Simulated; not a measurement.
# Li2Si with Na on a Li site: spectral function in the small cell's zone, part 2 of 2

Wanted: the spectral function A(k,E) of Li2Si with Na on a Li site along the parent's path.

DFT, PBEsol, plane-wave PAW, default files, scalar-relativistic.

So far: The host crystal; Relaxation; Unfolding onto the small cell.

### Step 4. Unfolding onto the small cell (continued)

The intensity has structure finer than the step of the table below, so its rows give means over 1 eV, whole bins alone (the curve runs from -25.7 to 1.38 eV). Peaks (eV: height): Si K-beta -2.0: 99.8; Si K-beta, E along x -1.4: 95.9; Si K-beta, E along y -1.4: 95.9; Si K-beta, E along z -5.5: 31.2, -2.1: 112; Si L2,3 -8.9: 99.6, -5.5: 91.6.

Shapes are the site's partial DOS without matrix elements, which overweights lines from ligand s bands. Intensity against emission energy less the core level's binding energy, zero at the Fermi level; means over each step; values in % of the unpolarised maximum:

```csv
emission energy less the core level's binding energy (eV),Si K-beta,"Si K-beta, E along x","Si K-beta, E along y","Si K-beta, E along z","Si L2,3"
-25,0.0858,0.0772,0.0772,0.103,0.0554
-24,0.115,0.102,0.102,0.141,0.0730
-23,0.104,0.0931,0.0931,0.126,0.0712
-22,0.0961,0.0865,0.0865,0.115,0.0747
-21,0.102,0.0911,0.0911,0.122,0.0851
-20,0.112,0.0998,0.0998,0.136,0.0996
-19,0.126,0.111,0.111,0.156,0.119
-18,0.144,0.125,0.125,0.181,0.144
-17,0.167,0.143,0.143,0.215,0.179
-16,0.196,0.164,0.164,0.261,0.229
-15,0.236,0.191,0.191,0.324,0.305
-14,0.290,0.225,0.225,0.420,0.428
-13,0.372,0.270,0.270,0.576,0.648
-12,0.512,0.330,0.330,0.874,1.12
-11,0.821,0.415,0.415,1.63,2.50
-10,2.11,0.550,0.550,5.22,13.2
-9,5.66,0.776,0.776,15.4,76.6
-8,3.22,1.03,1.03,7.59,19.7
-7,3.59,1.65,1.65,7.48,9.97
-6,10.1,3.28,3.28,23.7,58.7
-5,11.0,6.59,6.59,19.7,39.8
-4,26.0,31.5,31.5,14.8,3.81
-3,61.7,67.2,67.2,50.7,5.16
-2,94.1,91.7,91.7,98.7,11.2
-1,66.9,81.6,81.6,37.3,5.44
0,23.8,31.2,31.2,7.91,1.21
```

Window up to 4.9 eV. Shell moments, by row:

```csv
element,shell,occupied states an atom,centre of occupied part (eV),rms width of occupied part (eV),centre up to the window's top (eV),rms width up to the window's top (eV)
Li,2s,0.4224,-4.748,2.927,0.09905,4.388
Na,3s,0.4364,-4.07,2.646,0.2825,4.057
Na,2p,5.98,-23.91,0.07255,-23.91,0.07255
Na,3p*,0.1064,-2.115,1.852,3.01,1.972
Si,3s,1.448,-6.888,2.206,-5.046,4.312
Si,3p,3.521,-2.442,1.754,-1.191,2.561
Li,2p*,0.09186,-1.878,1.618,3.092,1.826
```

Shapes are the site's partial DOS without matrix elements, which overweights lines from ligand s bands. Emission peaks, by row:

```csv
line,energy (eV),height (%)
Si K-beta,-8.9,6.506
Si K-beta,-5.55,13.27
Si K-beta,-2.05,100
"Si K-beta, E along x",-1.4,95.87
"Si K-beta, E along y",-1.4,95.87
"Si K-beta, E along z",-8.9,17.91
"Si K-beta, E along z",-5.55,31.29
"Si K-beta, E along z",-2.1,112.5
"Si L2,3",-8.9,100
"Si L2,3",-5.55,91.82
"Si L2,3",-2.1,13.47
```

Table of broadened DOS, unweighted empty DOS by E, zero at the Fermi level; read off at these points:

```csv
E (eV),"broadened DOS, unweighted empty DOS (states/eV/cell)"
-0.93,4.9e-5
-0.72,0.00224
-0.53,0.0446
-0.42,0.147
-0.23,0.887
-0.03,2.56
0.17,4.04
0.38,4.45
0.47,4.52
0.68,4.79
0.88,5.01
1.07,5.16
1.27,5.37
1.38,5.43
1.57,5.47
1.77,5.74
1.98,6.75
2.08,7.55
2.27,9.06
2.48,9.93
2.67,10.6
2.88,11.6
2.98,11.8
3.17,11.3
3.38,9.91
3.58,8.48
3.77,8.29
3.88,9.07
4.08,11.5
4.28,13.5
```

Recipe: projected DOS times atomic cross section and asymmetry factor (linear light, 30° from the polarisation), occupied states only, Fermi edge at 20 K, a Lorentzian width of 0.05 eV growing by 0.05 eV per eV of binding energy, and a resolution of 0.1 eV. Curves are cut 10 eV under the photon energy, above any shell that the free atom's threshold puts out of reach, or at the lower edge of the window: 11.2 eV at 21.2 eV, 25.8 eV at 40.8 eV, 25.8 eV at 1253.6 eV, 25.8 eV at 1486.7 eV and 25.8 eV at 8047.8 eV. A star in tables and legends marks shells that hold the states left over by the projection (2.7 % of the filled ones), a stand-in for orbitals that the files don't project on. Matrix elements of the solid and inelastic losses aren't modelled, nor non-dipole terms, which matter above 3 keV.

How the area divides among the shells (%):

```csv
shell,21.2 eV,40.8 eV,1253.6 eV,1486.7 eV,8047.8 eV
Li 2s,40.8,11.8,0.8,0.7,0.3
Na 2p,0.0,21.9,20.1,17.3,2.9
Si 3s,20.3,30.4,58.5,63.2,92.2
Si 3p,37.0,35.4,20.3,18.4,4.1
```

Cross sections used, in Mb an electron:

```csv
shell,21.2 eV,40.8 eV,1253.6 eV,1486.7 eV,8047.8 eV
Li 2s,0.47,0.14,1.9e-5,1.1e-5,4.6e-8
Na 2p,-,0.74,7.8e-4,4.4e-4,9.0e-7
Si 3s,0.13,0.19,7.8e-4,5.3e-4,7.1e-6
Si 3p,0.15,0.14,1.5e-4,8.8e-5,2.4e-7
```

States with weight above 0.08 nearest the zero at Γ of the zone, within the window kept, -9.0 to 3.8 eV (levels that the program groups as degenerate share a row):

```csv
E (eV),"weight, total"
-5.97,0.97
-3.64,0.09
-3.40,0.90
-0.73,1.94
1.32,0.14
1.56,1.81
2.35,0.50
2.43,0.48
2.65,1.96
3.61,0.97
```

States with weight above 0.08 nearest the zero at T of the zone, within the window kept, -9.0 to 3.8 eV (levels that the program groups as degenerate share a row):

```csv
E (eV),"weight, total"
-6.66,0.98
-1.63,0.87
-1.24,0.14
-0.88,1.95
0.88,0.91
2.10,1.93
2.68,0.98
2.69,1.96
```

States with weight above 0.08 nearest the zero at H2 of the zone, within the window kept, -9.0 to 3.8 eV (levels that the program groups as degenerate share a row):

```csv
E (eV),"weight, total"
-3.36,0.98
-3.19,0.98
-1.90,0.67
-1.83,0.29
-1.61,0.18
-1.51,0.79
-0.29,0.90
2.54,0.90
3.45,0.75
3.49,0.10
```

States with weight above 0.08 nearest the zero at H0 of the zone, within the window kept, -9.0 to 3.8 eV (levels that the program groups as degenerate share a row):

```csv
E (eV),"weight, total"
-3.36,0.98
-3.19,0.98
-1.90,0.67
-1.83,0.29
-1.61,0.18
-1.51,0.79
-0.29,0.90
2.54,0.90
3.45,0.75
3.49,0.10
```

The largest force component on a free atom is 0.007 eV/Å, so the atoms are at rest for these settings too. At the Fermi level the DOS is 5.30 states/eV a cell, and on the broadened curves Si 3p holds 80 % of the total there.

### Step 5. What came out

```yaml
least_gap_of_the_main_run_on_its_meshes_and_path: under 0.05 eV or none
weight_of_the_stored_levels_near_the_edges_6_ev_each_way_at_most_held_by_levels_of_under_half_a_state: 14 %, in 12.1 levels a point
strongest_listed_peak_within_13_ev_of_the_zero_at_1486p7_ev: 8.9 eV binding, mostly Si 3s
strongest_listed_peak_within_13_ev_of_the_zero_at_21p2_ev: 2.1 eV binding, mostly Si 3p
```

In words: In Li2Si with Na on a Li site, 69 % of the unfolded weight of the stored levels near the edges (6 eV each way at most) lies in levels of weight 0.8 or more, which follow one band of the small cell, and 14 % in levels under 0.5; close or degenerate levels can share a band's weight without a visible splitting, and the cell has no clear gap on its mesh. At 21.2 eV the valence spectrum has its highest listed peaks within 10.8 eV at 1.4 eV (Si 3p), 2.1 eV (Si 3p), 3.5 eV (Li 2s), 5.5 eV (Si 3s) and 8.9 eV (mixed, Si 3s leading). At 1486.7 eV the valence spectrum has its highest listed peaks within 13 eV at 1.4 eV (Si 3p), 2.1 eV (Si 3p), 5.5 eV (Si 3s) and 8.9 eV (Si 3s). The shell named is the one with most of the intensity, cross sections included, not always the one with most states there. In the main run, from 1486.7 eV towards hard X-rays the Si 3s share grows by 29 points, as its cross section falls more slowly with photon energy than those of the shells it gains on. The structure comes from a computed Materials Project entry, not from a measurement. Point labels of the unfolded spectra are those of the small cell's ideal zone; band tables of other cells use their own zones, and a strained cell shifts the points a little. One cell of 24 atoms and one direction of each star were sampled; over many such cells the split levels would merge into broadened bands.

Wall times of the underlying runs (PBEsol, cutoff 420 eV), all on 2 threads of Arm Neoverse V2, shared host:

| run | formula | atoms | k-mesh | wall time |
| --- | --- | --- | --- | --- |
| SCF | Li2Si | 6 | 6×6×6 | 1.3 s |
| relaxation of atoms | NaLi15Si8 | 24 | 4×4×4 | 43 s |
| SCF, states at listed k-points and DOS | NaLi15Si8 | 24 | 4×4×4 | 87 s |

[Logs are printed without paths, hosts, clocks, repeated set-up lines and the standing remarks that a program may print on its own settings, such as how far it seeks lower states.]

[Hosts, paths, dates, database ids (printed as entryN), source tags and the programs' standing remarks are cut or masked in the printed files.]

[Maps of the electrostatic potential energy from the program leave out the sawtooth potential of an applied field or a dipole correction, so their vacuum need not be flat; work functions include it.]
